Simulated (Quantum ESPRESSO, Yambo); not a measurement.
# Excitons of CuI (Marshite): kernels and approximations, part 4 of 4

Aim: the absorption spectrum of CuI (Marshite) with electron-hole interaction, and what each part of the kernel does.

Quantum ESPRESSO 7.5 and Yambo 5.3.0; PBE and many-body steps on it, plane waves. Known limits of the many-body steps: not at the basis limit; d shell near the gap, gap tends to lie low; no spin-orbit coupling; bindings not settled in the k mesh.

So far. Step 16 (Triplet (no exchange term)): The lowest triplet lies at 1.414 eV; without spin-orbit coupling triplets are dark, so no spectrum is read. Step 17 (Empty states on the mesh, 10×10×10 mesh, 35 bands): On this mesh the gap is 1.096 eV.

The database entry behind the starting cell differs from later determinations by our own check (about 0.15 % long (mineral sample)), so it need not match the best structure at ambient conditions.

In doubt: a PseudoDojo file used here is known to give poor structures and forces, which bears on pressures, cells, forces and phonons.

### 19. k mesh (10×10×10)

This step: Bethe-Salpeter equation on PBE with a scissors shift, plane waves, norm-conserving pseudopotentials.

bse12.in reads:

```
optics
bss
bse
em1s
dipoles
rim_cut
RandQpts= 1000000
RandGvec= 1 RL
Chimod= "HARTREE"
BSKmod= "SEX"
BSEmod= "resonant"
BSSmod= "d"
BSENGexx= 20 Ry
BSENGBlk= 4 Ry
% BSEQptR
 1 | 1 |
%
% BSEBands
 20 | 23 |
%
% BEnRange
 0 | 4 | eV
%
% BDmRange
 0.1 | 0.1 | eV
%
BEnSteps= 81
% BLongDir
 1 | 0 | 0 |
%
% BndsRnXs
 14 | 35 |
%
NGsBlkXs= 4 Ry
% LongDrXs
 1 | 1 | 1 |
%
% KfnQP_E
 0.509 | 1.0 | 1.0 |
%
WRbsWF
FFTGvecs= 38 Ry
```

The run is started by

```sh
OMP_NUM_THREADS=1 mpirun -n 4 yambo -F bse12.in -J bse12 -C bse12 > bse12.log
```

The program printed:

```text
 Yambo, version 5.3.0

 [02] CORE Variables Setup
 =========================

  [... cell, symmetries and grids as in the set-up ...]

  [02.05] Energies & Occupations
  ==============================

  [X] === General ===
  [X] Electronic Temperature                        :  0.000000  0.000000 [eV K]
  [X] Bosonic    Temperature                        :  0.000000  0.000000 [eV K]
  [X] Finite Temperature mode                       : no
  [X] El. density                                   :  0.78968E+24 [cm-3]
[...]
[08.01.04] Independent Particles properties @q1
   ===============================================

   ==========================================================

   [BSE] Exchange components :   561
   [BSE] Correlation components :    65   385

    [08.01.05.01] Screened interaction header I/O
    =============================================

    [08.01.05.02] Main kernel loop
    ==============================

    [08.01.05.03] Wave-Function Phases
    ==================================

    [BSE] WF phases found       :  46.39849 [o/o]

   [08.01.06] BSE solver(s) @q1
   ============================

   [08.01.07] Diago Solver @q1
   ===========================

 [11] Game Over & Game summary
```

Hardware: 4 MPI ranks of Arm Neoverse V1, shared host.

Numbers from this step:

| Property | Result |
| --- | --- |
| transitions in the window | 3000 |
| direct gap of the transition levels | 1.605 eV |
| lowest state | 1.450 eV |
| first strong exciton (over a fiftieth of the strongest listed) | 1.450 eV |
| binding of the lowest state below the direct gap | 0.1558 eV |
| Coulomb term of one mesh cell | 0.1745 eV |

The binding is 0.89 times the screened Coulomb term of one mesh cell (0.17 eV), so it is not shown settled.

The lowest state lies at 1.450 eV, 0.156 eV under the direct gap.

Field along x; broadening 0.1 eV; transition window only. Limits: finite bands, cutoff and mesh; d shell near the gap, gap tends to lie low; no spin-orbit coupling; exciton not shown settled in the k mesh. ε₂ against photon energy; read off at these points:

```tsv
photon energy (eV)	BSE	no electron-hole interaction
0.00	0.0475	0.0310
0.15	0.0541	0.0344
0.30	0.0625	0.0385
0.40	0.0694	0.0418
0.55	0.0828	0.0478
0.70	0.102	0.0558
0.85	0.131	0.0668
0.95	0.162	0.0771
1.10	0.246	0.101
1.25	0.487	0.148
1.40	1.54	0.282
1.45	1.90	0.389
1.50	1.60	0.577
1.65	0.783	0.970
1.80	1.13	0.419
1.95	3.57	0.465
2.00	4.27	0.577
2.05	3.44	0.782
2.20	1.56	2.21
2.35	2.33	1.00
2.50	3.01	1.09
2.60	4.17	1.24
2.75	4.60	1.89
2.90	4.84	2.08
3.00	6.86	1.84
3.05	5.97	1.79
3.15	3.93	2.38
3.30	2.97	4.55
3.45	4.04	2.99
3.60	3.12	3.15
3.70	2.32	4.10
3.85	1.82	5.06
4.00	2.86	3.04
```

### 20. Triplet (no exchange term)

bse13.in, as its differences from bse12.in of step 19:

```diff
@@ -12,3 +12,3 @@
 BSSmod= "d"
-BSENGexx= 20 Ry
+BSENGexx= 1 RL
 BSENGBlk= 4 Ry
```

The run is started by

```sh
OMP_NUM_THREADS=1 mpirun -n 4 yambo -F bse13.in -J bse13,bse12_W -C bse13 > bse13.log
```

The program printed:

```text
 Yambo, version 5.3.0

 [02] CORE Variables Setup
 =========================

  [... cell, symmetries and grids as in the set-up ...]

  [02.05] Energies & Occupations
  ==============================

  [X] === General ===
  [X] Electronic Temperature                        :  0.000000  0.000000 [eV K]
  [X] Bosonic    Temperature                        :  0.000000  0.000000 [eV K]
  [X] Finite Temperature mode                       : no
  [X] El. density                                   :  0.78968E+24 [cm-3]
[...]
[06] Dipoles
 ============

  [06.01] Setup: observables and procedures
  =========================================

  [WARNING] [r,Vnl^pseudo] included in position and velocity dipoles.

  [WARNING] In case H contains other non local terms, these are neglected

 [07] Static Dielectric Matrix
 =============================

    [08.01.05.02] Main kernel loop
    ==============================

    [08.01.05.03] Wave-Function Phases
    ==================================

    [BSE] WF phases found       :  46.39849 [o/o]

   [08.01.06] BSE solver(s) @q1
   ============================

   [08.01.07] Diago Solver @q1
   ===========================

 [11] Game Over & Game summary
```

The lowest triplet lies at 1.448 eV; without spin-orbit coupling triplets are dark, so no spectrum is read.

### 21. Spectrum in a wider window

bse14.in reads:

```
optics
bss
bse
em1s
dipoles
rim_cut
RandQpts= 1000000
RandGvec= 1 RL
Chimod= "HARTREE"
BSKmod= "SEX"
BSEmod= "resonant"
BSSmod= "h"
BSENGexx= 20 Ry
BSENGBlk= 4 Ry
% BSEQptR
 1 | 1 |
%
% BSEBands
 20 | 29 |
%
% BEnRange
 0 | 7 | eV
%
% BDmRange
 0.1 | 0.1 | eV
%
BEnSteps= 141
% BLongDir
 1 | 0 | 0 |
%
% BndsRnXs
 14 | 35 |
%
NGsBlkXs= 4 Ry
% LongDrXs
 1 | 1 | 1 |
%
% KfnQP_E
 0.509 | 1.0 | 1.0 |
%
BSHayTrs= -0.02
FFTGvecs= 38 Ry
```

The run is started by

```sh
OMP_NUM_THREADS=1 mpirun -n 4 yambo -F bse14.in -J bse14,bse12_W -C bse14 > bse14.log
```

The program printed:

```text
 Yambo, version 5.3.0

 [02] CORE Variables Setup
 =========================

  [... cell, symmetries and grids as in the set-up ...]

  [02.05] Energies & Occupations
  ==============================

  [X] === General ===
  [X] Electronic Temperature                        :  0.000000  0.000000 [eV K]
  [X] Bosonic    Temperature                        :  0.000000  0.000000 [eV K]
  [X] Finite Temperature mode                       : no
  [X] El. density                                   :  0.78968E+24 [cm-3]
[...]
============================

   [08.01.07] Haydock Solver in the optics basis @q1 using the hermitian scheme
   ============================================================================

   Accuracy (requested)      : -0.020000 [o/o]

   [WARNING] [EPS_extend] Possible inaccuracy in the EPS prolungation

   [WARNING] [EPS_extend] Possible inaccuracy in the EPS prolungation

   [WARNING] [EPS_extend] Possible inaccuracy in the EPS prolungation

[...]
[WARNING] [EPS_extend] Possible inaccuracy in the EPS prolungation

   [WARNING] [EPS_extend] Possible inaccuracy in the EPS prolungation
   Iterations                :  123

 [11] Game Over & Game summary
```

This step gave:

| Property | Result |
| --- | --- |
| transitions in the window | 21000 |
| direct gap of the transition levels | 1.605 eV |

The ε₂ has structure finer than the step of the table below, so its rows give means over 0.25 eV, whole bins alone (the curve runs from 0 to 7 eV). Peaks (eV: height): BSE 2.000: 4.83, 3.000: 8.18, 3.400: 5.19, 4.300: 10.3, 5.900: 4.95; no electron-hole interaction 2.200: 2.23, 3.350: 4.74, 3.800: 5.18, 4.800: 7.66, 5.150: 8.98, 6.450: 6.43.

Field along x; broadening 0.1 eV; transition window only. Limits: finite bands, cutoff and mesh; d shell near the gap, gap tends to lie low; no spin-orbit coupling; exciton not shown settled in the k mesh. ε₂ against photon energy; means over each step:

```tsv
photon energy (eV)	BSE	no electron-hole interaction
0.25	0.0813	0.0477
0.50	0.104	0.0574
0.75	0.143	0.0722
1.00	0.231	0.0991
1.25	0.667	0.174
1.50	1.51	0.654
1.75	1.26	0.621
2.00	3.57	0.728
2.25	2.27	1.63
2.50	3.97	1.12
2.75	5.46	1.75
3.00	6.75	1.99
3.25	4.18	3.74
3.50	4.48	3.17
3.75	3.03	4.55
4.00	5.46	3.40
4.25	9.58	2.99
4.50	6.59	5.47
4.75	5.52	7.05
5.00	3.86	7.42
5.25	3.16	6.64
5.50	3.90	3.98
5.75	3.94	4.24
6.00	4.14	4.43
6.25	2.81	5.50
6.50	1.72	5.93
6.75	1.39	3.99
```

The program warns that the window of bands cuts a degenerate level, which breaks the symmetry of states and spectrum.

### 22. The runs together

```tsv
run	mesh	transitions	broadening (eV)	direct gap (eV)	lowest state (eV)	binding (eV)	mesh cell's term (eV)	tallest peak (eV)	height
excitons	4×4×4	192	0.1	1.605	1.353	0.253	0.282	2.70	21.5
triplet (no exchange term)	4×4×4	192	0.1	1.605	1.340	0.265	0.282	-	-
k mesh (6×6×6)	6×6×6	648	0.1	1.605	1.375	0.231	0.260	2.40	9.93
triplet (no exchange term)	6×6×6	648	0.1	1.605	1.370	0.235	0.260	-	-
k mesh (8×8×8)	8×8×8	1536	0.1	1.605	1.416	0.189	0.212	2.85	7.65
triplet (no exchange term)	8×8×8	1536	0.1	1.605	1.414	0.191	0.212	-	-
k mesh (10×10×10)	10×10×10	3000	0.1	1.605	1.450	0.156	0.174	3.00	6.86
triplet (no exchange term)	10×10×10	3000	0.1	1.605	1.448	0.157	0.174	-	-
spectrum in a wider window	10×10×10	21000	0.1	1.605	-	-	-	4.30	10.3
```

### 23. What came out

```
excitons                   : lowest state 1.353 eV (not settled in the k mesh)
triplet (no exchange term) : lowest state 1.340 eV (not settled in the k mesh)
k mesh (6×6×6)             : lowest state 1.375 eV (not settled in the k mesh)
triplet (no exchange term) : lowest state 1.370 eV (not settled in the k mesh)
k mesh (8×8×8)             : lowest state 1.416 eV (not settled in the k mesh)
triplet (no exchange term) : lowest state 1.414 eV (not settled in the k mesh)
k mesh (10×10×10)          : lowest state 1.450 eV (not settled in the k mesh)
triplet (no exchange term) : lowest state 1.448 eV (not settled in the k mesh)
spectrum in a wider window : tallest peak 4.3 eV
```

On the 4×4×4 mesh the lowest exciton lies at 1.353 eV, 0.253 eV below the direct gap; one cell of the mesh carries a screened Coulomb term of 0.28 eV, so this binding is not shown settled. Between the two densest meshes the binding falls by 0.87 of the fall in the mesh cell's term (the screened Coulomb energy of a charge repeated on the supercell that the mesh stands for). The binding is still 0.9 times that term, so the mesh does not resolve the exciton and no limit can be drawn. Triplet (no exchange term), against «excitons (4×4×4)»: the lowest state moves by −0.013 eV (keys changed: BSENGexx). Triplets are dark. k mesh (6×6×6), against «excitons (4×4×4)»: the lowest state moves by +0.022 eV. Triplet (no exchange term), against «k mesh (6×6×6)»: the lowest state stays within 0.01 eV (keys changed: BSENGexx). Triplets are dark. k mesh (8×8×8), against «k mesh (6×6×6)»: the lowest state moves by +0.042 eV. Triplet (no exchange term), against «k mesh (8×8×8)»: the lowest state stays within 0.01 eV (keys changed: BSENGexx). Triplets are dark. k mesh (10×10×10), against «k mesh (8×8×8)»: the lowest state moves by +0.033 eV. Triplet (no exchange term), against «k mesh (10×10×10)»: the lowest state stays within 0.01 eV (keys changed: BSENGexx). Triplets are dark. Spectrum in a wider window, against «k mesh (10×10×10)»: the tallest peak goes from 3.00 eV to 4.30 eV (keys changed: BSEBands, BSSmod, BSHayTrs, BEnRange, BEnSteps and the band window). Lines within a few meV of each other can be one level split by numerical noise, or distinct levels. Screening is static and electronic alone, and only transitions inside the band window count. A d shell, filled or nearly so, lies near the gap. One-shot GW converges very slowly in bands there, not always from below, and on a semilocal start the gap tends to come out low; starts rich in exact exchange can overshoot instead. The many-body steps are scalar-relativistic: spin-orbit coupling is not in them.

[Paths, hosts, dates, memory and timing lines, banners, echoed tables and standing remarks are left out of the program output.]

[Logs are printed without paths, hosts, clocks, repeated set-up lines and the standing remarks that a program may print on its own settings, such as how far it seeks lower states.]

[Runs of the session that timed out or met a known fault of the program may be left out.]

[Hosts, paths, dates, database ids (printed as entryN), source tags and the programs' standing remarks are cut or masked in the printed files.]
